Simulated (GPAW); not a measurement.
## Optical response of IrO2

Aim: the dielectric function of IrO2, and the optical constants that follow from it. The cell comes from an older database entry, whose edges can differ from later determinations, mostly by under a per cent.

Method: DFT, LDA, plane-wave PAW (GPAW data sets), scalar-relativistic, RPA, optical limit, in GPAW 26.7.0.

**1. The structure**

It takes space group P4_2/mnm (No. 136, tetragonal). Conventional cell: a = 4.505 Å, b = 4.505 Å, c = 3.159 Å, α = 90.00°, β = 90.00°, γ = 90.00°. Nearest to Ir lie 6 O at 1.96 to 2.00 Å. Nearest to O lie 3 Ir at 1.96 to 2.00 Å. Farther neighbours and most contacts between anions are not listed.

Coordinates:

```xyz
6
Lattice="4.5051 0.0000 0.0000 0.0000 4.5051 0.0000 0.0000 0.0000 3.1586" Properties=species:S:1:pos:R:3 pbc="T T T"
Ir    2.2525    2.2525    1.5793
Ir    0.0000    0.0000    0.0000
O     3.6388    0.8663    1.5793
O     3.1189    3.1189    0.0000
O     0.8663    3.6388    1.5793
O     1.3862    1.3862    0.0000
```

**2. Bands for the response**

The response needs many more empty bands than the density does.

This step: DFT, LDA, plane-wave PAW (GPAW data sets), scalar-relativistic, bands at fixed density (GPAW 26.7.0).

The input, nscf.py:

```python
from ase.dft.bandgap import bandgap
from gpaw import GPAW, FermiDirac

calc = GPAW('gs.gpw').fixed_density(kpts={'size': (8, 8, 10), 'gamma': True}, nbands=56, convergence={'bands': 50},
                                    occupations=FermiDirac(0.05), txt='nscf.txt')
print('gap (eV)', bandgap(calc, output=None)[0])
print('direct gap (eV)', bandgap(calc, direct=True, output=None)[0])
print('top band over the Fermi level (eV)', min(calc.get_eigenvalues(kpt=k)[49] for k in range(len(calc.get_ibz_k_points()))) - calc.get_fermi_level())
calc.write('full.gpw', mode='all')
```

On the command line:

```console
OMP_NUM_THREADS=1 python nscf.py
```

Numbers of over 12 decimals in the logs are rounded to 6 here.

The log of the run:

```text
Diagonalizing LCAO Hamiltonian
Converting LCAO to pw mode
convergence criteria:
- Maximum integral of absolute [eigenst]ate change: 4e-08 eV^2 / valence electron
maximum number of iterations: 150

SCF iterations
|iter     |      energy | eigst |  dens |
|iter:   1||             | +2.52 |       |
|iter:   2||             | +1.42 |       |
|iter:   3||             | +0.25 |       |
|iter:   4||             | -0.82 |       |
|iter:   5||             | -1.80 |       |
|iter:   6||             | -2.74 |       |
|iter:   7||             | -3.63 |       |
|iter:   8||             | -4.55 |       |
|iter:   9||             | -5.42 |       |
|iter:  10||             | -6.31 |       |
|iter:  11||             | -7.07 |       |
|iter:  12||             | -7.68c|       |
SCF steps: 12
  __  _  _
 | _ |_)|_||  |
 |__||  | ||/\| - 26.7.0

Versions:
  Python: 3.12.14
  ASE:    3.29.0
  Numpy:  2.5.5
  Scipy:  1.18.1
  Libxc:  7.0.0

Input parameters:
  mode=PW(ecut=400.0),
  convergence={'bands': 50},
  gpts=array([21, 21, 15]),
  kpts=MonkhorstPack(size=(8, 8, 10), gamma=True),
  maxiter=150,
  nbands=56,
  occupations=Occupations(name='fermi-dirac', width=0.05, fixmagmom=False),
  parallel={},
  xc=XC(name='LDA')

--- standard output ---
gap (eV) 0.0
direct gap (eV) 0.0
top band over the Fermi level (eV) 22.150282
```

Run time: 4.6 min. Hardware: 1 thread of AMD EPYC 7R43, shared host; peak memory 0.33 GiB.

This run has no spin polarisation, although Ir can carry a moment.

**3. Dielectric function, RPA**

Local fields let the induced charge screen the field inside the cell, which as a rule lowers ε, most along directions where the density is uneven.

This step: DFT, LDA, plane-wave PAW (GPAW data sets), scalar-relativistic, RPA, optical limit (GPAW 26.7.0).

The input, df.py:

```python
from gpaw.response.df import DielectricFunction

df = DielectricFunction('full.gpw', frequencies={'type': 'nonlinear', 'domega0': 0.03, 'omega2': 8},
                        ecut=50,
                        eta=0.15,
                        nbands=50,
                        rate=0.05,
                        txt='df.txt')
for direction in ['x', 'z']:
    df.get_dielectric_function(xc='RPA', direction=direction, filename=f'df_{direction}.csv')
```

On the command line:

```console
OMP_NUM_THREADS=1 python df.py
```

The log of the run:

```text
Using integrator: PointIntegrator
NonLinearFrequencyDescriptor(from 0.000 to 76.487 eV, 515 points)
Nonperiodic BCs:  [False False False]
Using integrator: PointIntegrator
NonLinearFrequencyDescriptor(from 0.000 to 76.487 eV, 515 points)
Nonperiodic BCs:  [False False False]
Using integrator: PointIntegrator

Calculating chi0 body with:
    Ground state adapter containing:
    Number of spins: 1
    Number of kpoints: 640
    Number of irreducible kpoints: 126
    Number of completely occupied states: 25
    Number of partially occupied states: 28

    Linear response parametrization:
    q_c: [0.0, 0.0, 0.0]
    Number of frequency points: 515
    Planewave cutoff: 50.0
    Number of bands: 50
    Number of planewaves: 47
    Broadening (eta): 0.15

Integrating chi0 body.

Symmetries of q_c:
    Direct symmetries (Uq -> q): 8
    Indirect symmetries (TUq -> q): 0
In total 8 allowed symmetries.

126 groups of equivalent kpoints. 80.3125% reduction.

Integral kind: spectral function

Calculating chi0 optical extensions with:
    Ground state adapter containing:
    Number of spins: 1
    Number of kpoints: 640
    Number of irreducible kpoints: 126
    Number of completely occupied states: 25
    Number of partially occupied states: 28

    Linear response parametrization:
    Number of frequency points: 515
    Planewave cutoff: 50.0
    Number of bands: 50
    Number of planewaves: 47
    Broadening (eta): 0.15
Integrating chi0 head and wings.

Symmetries of q_c:
    Direct symmetries (Uq -> q): 8
    Indirect symmetries (TUq -> q): 0
In total 8 allowed symmetries.

126 groups of equivalent kpoints. 80.3125% reduction.

Integral kind: spectral function wings

Calculating drude chi0 with:
    Number of frequency points:515
    Plasma frequency decay rate: 0.05 eV

    Ground state adapter containing:
    Number of spins: 1
    Number of kpoints: 640
    Number of irreducible kpoints: 126
    Number of completely occupied states: 25
    Number of partially occupied states: 28

Symmetries of q_c:
    Direct symmetries (Uq -> q): 8
    Indirect symmetries (TUq -> q): 0
In total 8 allowed symmetries.

126 groups of equivalent kpoints. 80.3125% reduction.

Integral kind: intraband
Plasma frequency:
[[3.26+0.j 0.04-0.j 0.  +0.j]
 [0.04-0.j 3.26+0.j 0.  +0.j]
 [0.  +0.j 0.  +0.j 3.  -0.j]]
```

Elapsed: 62 s, on 1 thread; peak memory 0.29 GiB.

Some rows of df_x.csv (energy; Re and Im without local fields; Re and Im with them):

```text
0.000000, 4290.414909, 0.000000, 4290.233124, 0.000000
0.555532, -24.997311, 11.388106, -25.132588, 11.365627
1.143969, -0.852452, 4.475698, -1.003177, 4.477297
1.768324, 3.170353, 2.888182, 3.028951, 2.922492
2.431988, 6.662723, 3.155706, 6.471122, 3.115007
3.138794, 5.101654, 5.659812, 4.951297, 5.687130
3.893091, 4.491561, 4.616509, 4.217729, 4.608589
4.699832, 4.031477, 4.944700, 3.726767, 4.837422
5.564682, 3.124719, 4.976464, 2.912001, 4.859236
6.494155, 3.337421, 5.191875, 3.195810, 4.927840
7.495775, -0.479097, 6.067340, -0.543191, 6.098655
8.578281, 0.615402, 3.195005, 0.427447, 2.905829
9.751884, 0.621336, 2.168321, 0.461989, 2.043419
11.028587, 1.054686, 2.532269, 1.050770, 2.133678
12.422601, 0.685412, 2.126654, 0.603904, 2.054270
13.950874, 0.942307, 2.131660, 0.897978, 1.868439
15.633783, 0.880717, 2.435210, 0.778851, 2.128774
17.496047, 0.430771, 2.254218, 0.506304, 1.920768
19.567954, -0.002499, 1.648050, 0.204000, 1.238307
21.887015, 0.092858, 1.218072, 0.366216, 1.193404
```

The Im ε has structure finer than the step of the table below, so its rows give means over 0.5 eV, whole bins alone (the curve runs from 0.305 to 22.0 eV). Peaks (eV: height): E ∥ x 3.34: 6.08, 6.87: 6.91; E ∥ z 6.33: 9.16, 7.10: 8.88, 17.28: 2.85.

Sum at mesh points, not converged in k. Im ε against photon energy; means over each step:

```csv
photon energy (eV),E ∥ x,E ∥ z
1.0,5.38,11.0
1.5,3.61,6.89
2.0,2.67,4.01
2.5,3.80,2.23
3.0,5.62,2.66
3.5,5.39,3.71
4.0,4.67,4.28
4.5,4.84,5.11
5.0,4.91,7.15
5.5,4.73,7.45
6.0,4.58,8.00
6.5,5.05,8.21
7.0,6.52,8.08
7.5,5.87,6.68
8.0,3.46,5.49
8.5,2.90,4.27
9.0,2.97,3.97
9.5,2.22,3.80
10.0,2.08,2.76
10.5,1.97,2.23
11.0,2.16,1.95
11.5,2.33,1.82
12.0,2.34,1.81
12.5,2.02,1.56
13.0,1.85,1.32
13.5,1.95,1.23
14.0,1.92,1.46
14.5,2.00,1.53
15.0,1.86,1.82
15.5,2.01,2.02
16.0,1.97,2.41
16.5,1.85,2.57
17.0,1.82,2.60
17.5,1.91,2.58
18.0,1.85,2.09
18.5,1.67,1.90
19.0,1.46,1.78
19.5,1.26,1.46
20.0,1.27,1.35
20.5,1.32,1.33
21.0,1.18,1.11
21.5,1.14,1.02
```

Values under 1 per cm are given as 1; sum at mesh points, not converged in k. Absorption coefficient against photon energy:

```csv
photon energy (eV),E ∥ x (1/cm),E ∥ z (1/cm)
1.01,2.2e5,2.7e5
1.99,1.2e5,2.3e5
3.02,3.4e5,1.6e5
3.98,4.2e5,3.1e5
4.98,6.0e5,6.1e5
6.02,6.9e5,9.3e5
6.99,1.1e6,1.3e6
8.03,1.2e6,1.5e6
9.02,1.1e6,1.3e6
10.03,9.1e5,1.4e6
11.03,9.1e5,1.2e6
12.02,1.1e6,1.2e6
13.00,1.0e6,9.1e5
14.04,1.1e6,9.0e5
14.96,1.3e6,1.1e6
16.03,1.4e6,1.4e6
16.96,1.4e6,1.7e6
18.05,1.7e6,1.9e6
18.97,1.6e6,1.9e6
20.06,1.4e6,1.7e6
20.95,1.5e6,1.6e6
22.02,1.5e6,1.6e6
```

Sum at mesh points, not converged in k. Table of reflectivity at normal incidence by photon energy; read off at these points:

| photon energy (eV) | E ∥ x (%) | E ∥ z (%) |
| --- | --- | --- |
| 0.50 | 87.9 | 71.9 |
| 1.00 | 51.5 | 50.8 |
| 1.50 | 18.2 | 32.8 |
| 2.00 | 16.2 | 20.6 |
| 2.50 | 23.5 | 14.8 |
| 3.00 | 26.4 | 19.9 |
| 3.34 | 27.1 | 22.7 |
| 3.50 | 25.7 | 23.8 |
| 4.00 | 23.2 | 24.3 |
| 4.50 | 23.3 | 26.4 |
| 4.93 | 24.2 | 29.9 |
| 5.00 | 24.0 | 30.0 |
| 5.50 | 23.5 | 30.7 |
| 6.00 | 22.4 | 31.8 |
| 6.50 | 23.5 | 36.1 |
| 7.00 | 31.2 | 35.1 |
| 7.32 | 33.4 | 40.3 |
| 7.50 | 36.2 | 38.1 |
| 7.73 | 37.0 | 36.9 |
| 8.00 | 31.4 | 36.9 |
| 8.50 | 20.9 | 35.8 |
| 9.00 | 23.4 | 28.5 |
| 9.15 | 23.6 | 30.5 |
| 9.50 | 18.5 | 35.6 |
| 10.00 | 14.6 | 32.9 |
| 10.50 | 11.7 | 31.4 |
| 11.00 | 12.7 | 23.3 |
| 11.50 | 14.7 | 20.8 |
| 12.00 | 15.7 | 18.8 |
| 12.50 | 14.3 | 15.2 |
| 13.00 | 11.3 | 11.9 |
| 13.50 | 12.4 | 7.19 |
| 14.00 | 11.6 | 8.22 |
| 14.50 | 13.1 | 7.99 |
| 15.00 | 12.9 | 10.2 |
| 15.50 | 12.8 | 10.9 |
| 16.00 | 14.1 | 13.9 |
| 16.50 | 14.6 | 17.0 |
| 17.00 | 13.1 | 17.7 |
| 17.50 | 14.5 | 23.9 |
| 18.00 | 16.7 | 22.1 |
| 18.50 | 16.3 | 20.8 |
| 18.62 | 17.1 | 21.0 |
| 19.00 | 16.6 | 22.6 |
| 19.50 | 14.2 | 22.8 |
| 20.00 | 10.8 | 17.7 |
| 20.50 | 13.2 | 20.2 |
| 21.00 | 12.7 | 18.7 |
| 21.50 | 10.3 | 13.2 |
| 22.00 | 11.2 | 12.4 |

Sum at mesh points, not converged in k. Table of Im ε, E ∥ x by photon energy; read off at these points:

```csv
photon energy (eV),without local fields,with local fields
0.50,13.9,13.8
1.00,5.08,5.08
1.50,3.43,3.43
2.00,2.55,2.59
2.50,3.64,3.59
3.00,5.67,5.68
3.34,6.01,6.07
3.50,5.54,5.60
4.00,4.85,4.82
4.50,4.93,4.89
4.93,5.29,5.15
5.00,5.21,5.05
5.50,5.03,4.92
6.00,4.75,4.60
6.50,5.20,4.93
6.87,7.12,6.89
7.00,6.74,6.59
7.50,6.04,6.07
8.00,3.39,3.36
8.50,3.11,2.84
9.00,3.20,3.00
9.50,2.29,2.14
10.00,2.30,2.13
10.50,2.26,1.93
11.00,2.53,2.13
11.40,2.64,2.36
11.50,2.57,2.37
12.00,2.50,2.39
12.50,2.10,2.02
13.00,2.01,1.83
13.50,2.16,1.95
14.00,2.16,1.90
14.50,2.13,1.98
15.00,1.96,1.87
15.50,2.31,2.04
15.73,2.44,2.12
16.00,2.24,1.92
16.50,2.15,1.88
17.00,2.15,1.86
17.50,2.25,1.92
18.00,2.18,1.87
18.50,2.01,1.71
19.00,1.70,1.46
19.50,1.66,1.26
20.00,1.58,1.25
20.50,1.29,1.31
21.00,1.21,1.17
21.50,1.23,1.13
22.00,1.21,1.19
```

The loss function −Im 1/ε at q → 0 has structure finer than the step of the table below, so its rows give means over 0.5 eV, whole bins alone (the curve runs from 0.305 to 22.0 eV). Peaks (eV: height): E ∥ x 1.42: 0.250, 9.75: 0.466, 19.69: 0.796, 21.22: 0.831; E ∥ z 1.99: 0.212, 13.00: 0.735, 21.35: 0.981.

Sum at mesh points, not converged in k. Loss function −Im 1/ε at q → 0 against energy loss; means over each step:

```csv
energy loss (eV),E ∥ x,E ∥ z
1.0,0.137,0.0879
1.5,0.217,0.144
2.0,0.111,0.201
2.5,0.0665,0.108
3.0,0.0923,0.0651
3.5,0.125,0.0644
4.0,0.123,0.0689
4.5,0.128,0.0666
5.0,0.142,0.0763
5.5,0.149,0.0964
6.0,0.154,0.0960
6.5,0.140,0.117
7.0,0.140,0.119
7.5,0.168,0.149
8.0,0.282,0.177
8.5,0.341,0.222
9.0,0.337,0.251
9.5,0.446,0.241
10.0,0.443,0.321
10.5,0.419,0.409
11.0,0.374,0.503
11.5,0.366,0.547
12.0,0.388,0.552
12.5,0.454,0.633
13.0,0.452,0.696
13.5,0.431,0.590
14.0,0.429,0.460
14.5,0.434,0.416
15.0,0.466,0.369
15.5,0.421,0.347
16.0,0.468,0.331
16.5,0.504,0.357
17.0,0.493,0.366
17.5,0.490,0.387
18.0,0.532,0.476
18.5,0.593,0.525
19.0,0.683,0.553
19.5,0.772,0.667
20.0,0.723,0.738
20.5,0.726,0.746
21.0,0.808,0.903
21.5,0.789,0.943
```

Optical constants at common wavelengths, from n + ik = √ε:

| wavelength (nm) | n x | k x | R (%) x | 1/α x | n z | k z | R (%) z | 1/α z |
| --- | --- | --- | --- | --- | --- | --- | --- | --- |
| 1550 | 1.09 | 3.217 | 70.4 | 38 nm | 2.22 | 3.601 | 62.0 | 34 nm |
| 1064 | 1.38 | 1.622 | 33.5 | 52 nm | 1.96 | 2.125 | 40.9 | 40 nm |
| 800 | 1.77 | 0.969 | 17.8 | 66 nm | 2.00 | 1.679 | 32.3 | 38 nm |
| 532 | 2.48 | 0.563 | 20.2 | 75 nm | 1.86 | 0.631 | 13.3 | 67 nm |
| 405 | 2.54 | 1.128 | 26.4 | 29 nm | 2.50 | 0.540 | 20.3 | 60 nm |
| 308 | 2.28 | 1.064 | 23.3 | 23 nm | 2.70 | 0.776 | 24.4 | 32 nm |
| 248 | 2.12 | 1.189 | 24.0 | 17 nm | 2.83 | 1.223 | 30.0 | 16 nm |

In reflection the computed colour is faintly violet: x = 0.301, y = 0.299, luminous reflectivity 18 %.

**4. What came out**

At this level (LDA, RPA) IrO2 is a metal. The mesh is too coarse to trust the carriers' weight, the reflectivity or the colour to better than tens of per cent. In reflection the computed colour is faintly violet: x = 0.301, y = 0.299, luminous reflectivity 18 %. The carriers' damping of 0.05 eV is typed, not computed; it shapes the response at the lowest energies. The run has no spin polarisation; magnetic order or correlation, untested here, could change the spectrum. Spin-orbit coupling is left out although heavy atoms are present. The curves end at 22 eV, about where the summed bands run out. In this version of GPAW the matrix elements of the optical limit are incomplete, which can lower ε − 1 by up to a tenth where first-row anions or d states rule, and shift it by more in d metals. GPAW's carrier term has the form −ωp²/(ω + i·rate)², which damps like twice the rate and fails at low energy, so the curves leave the lowest energies out. The sum runs over mesh points 0.20 Å⁻¹ apart with no interpolation, so peaks are partly noise of the mesh, and the Drude plasma energy, a sum over the Fermi surface, isn't converged.

[Machine, clock and banner lines and Python warnings are left out of the logs.]

[Logs are printed without paths, hosts, clocks, repeated set-up lines and the standing remarks that a program may print on its own settings, such as how far it seeks lower states.]

[Hosts, paths, dates, database ids (printed as entryN), source tags and the programs' standing remarks are cut or masked in the printed files.]
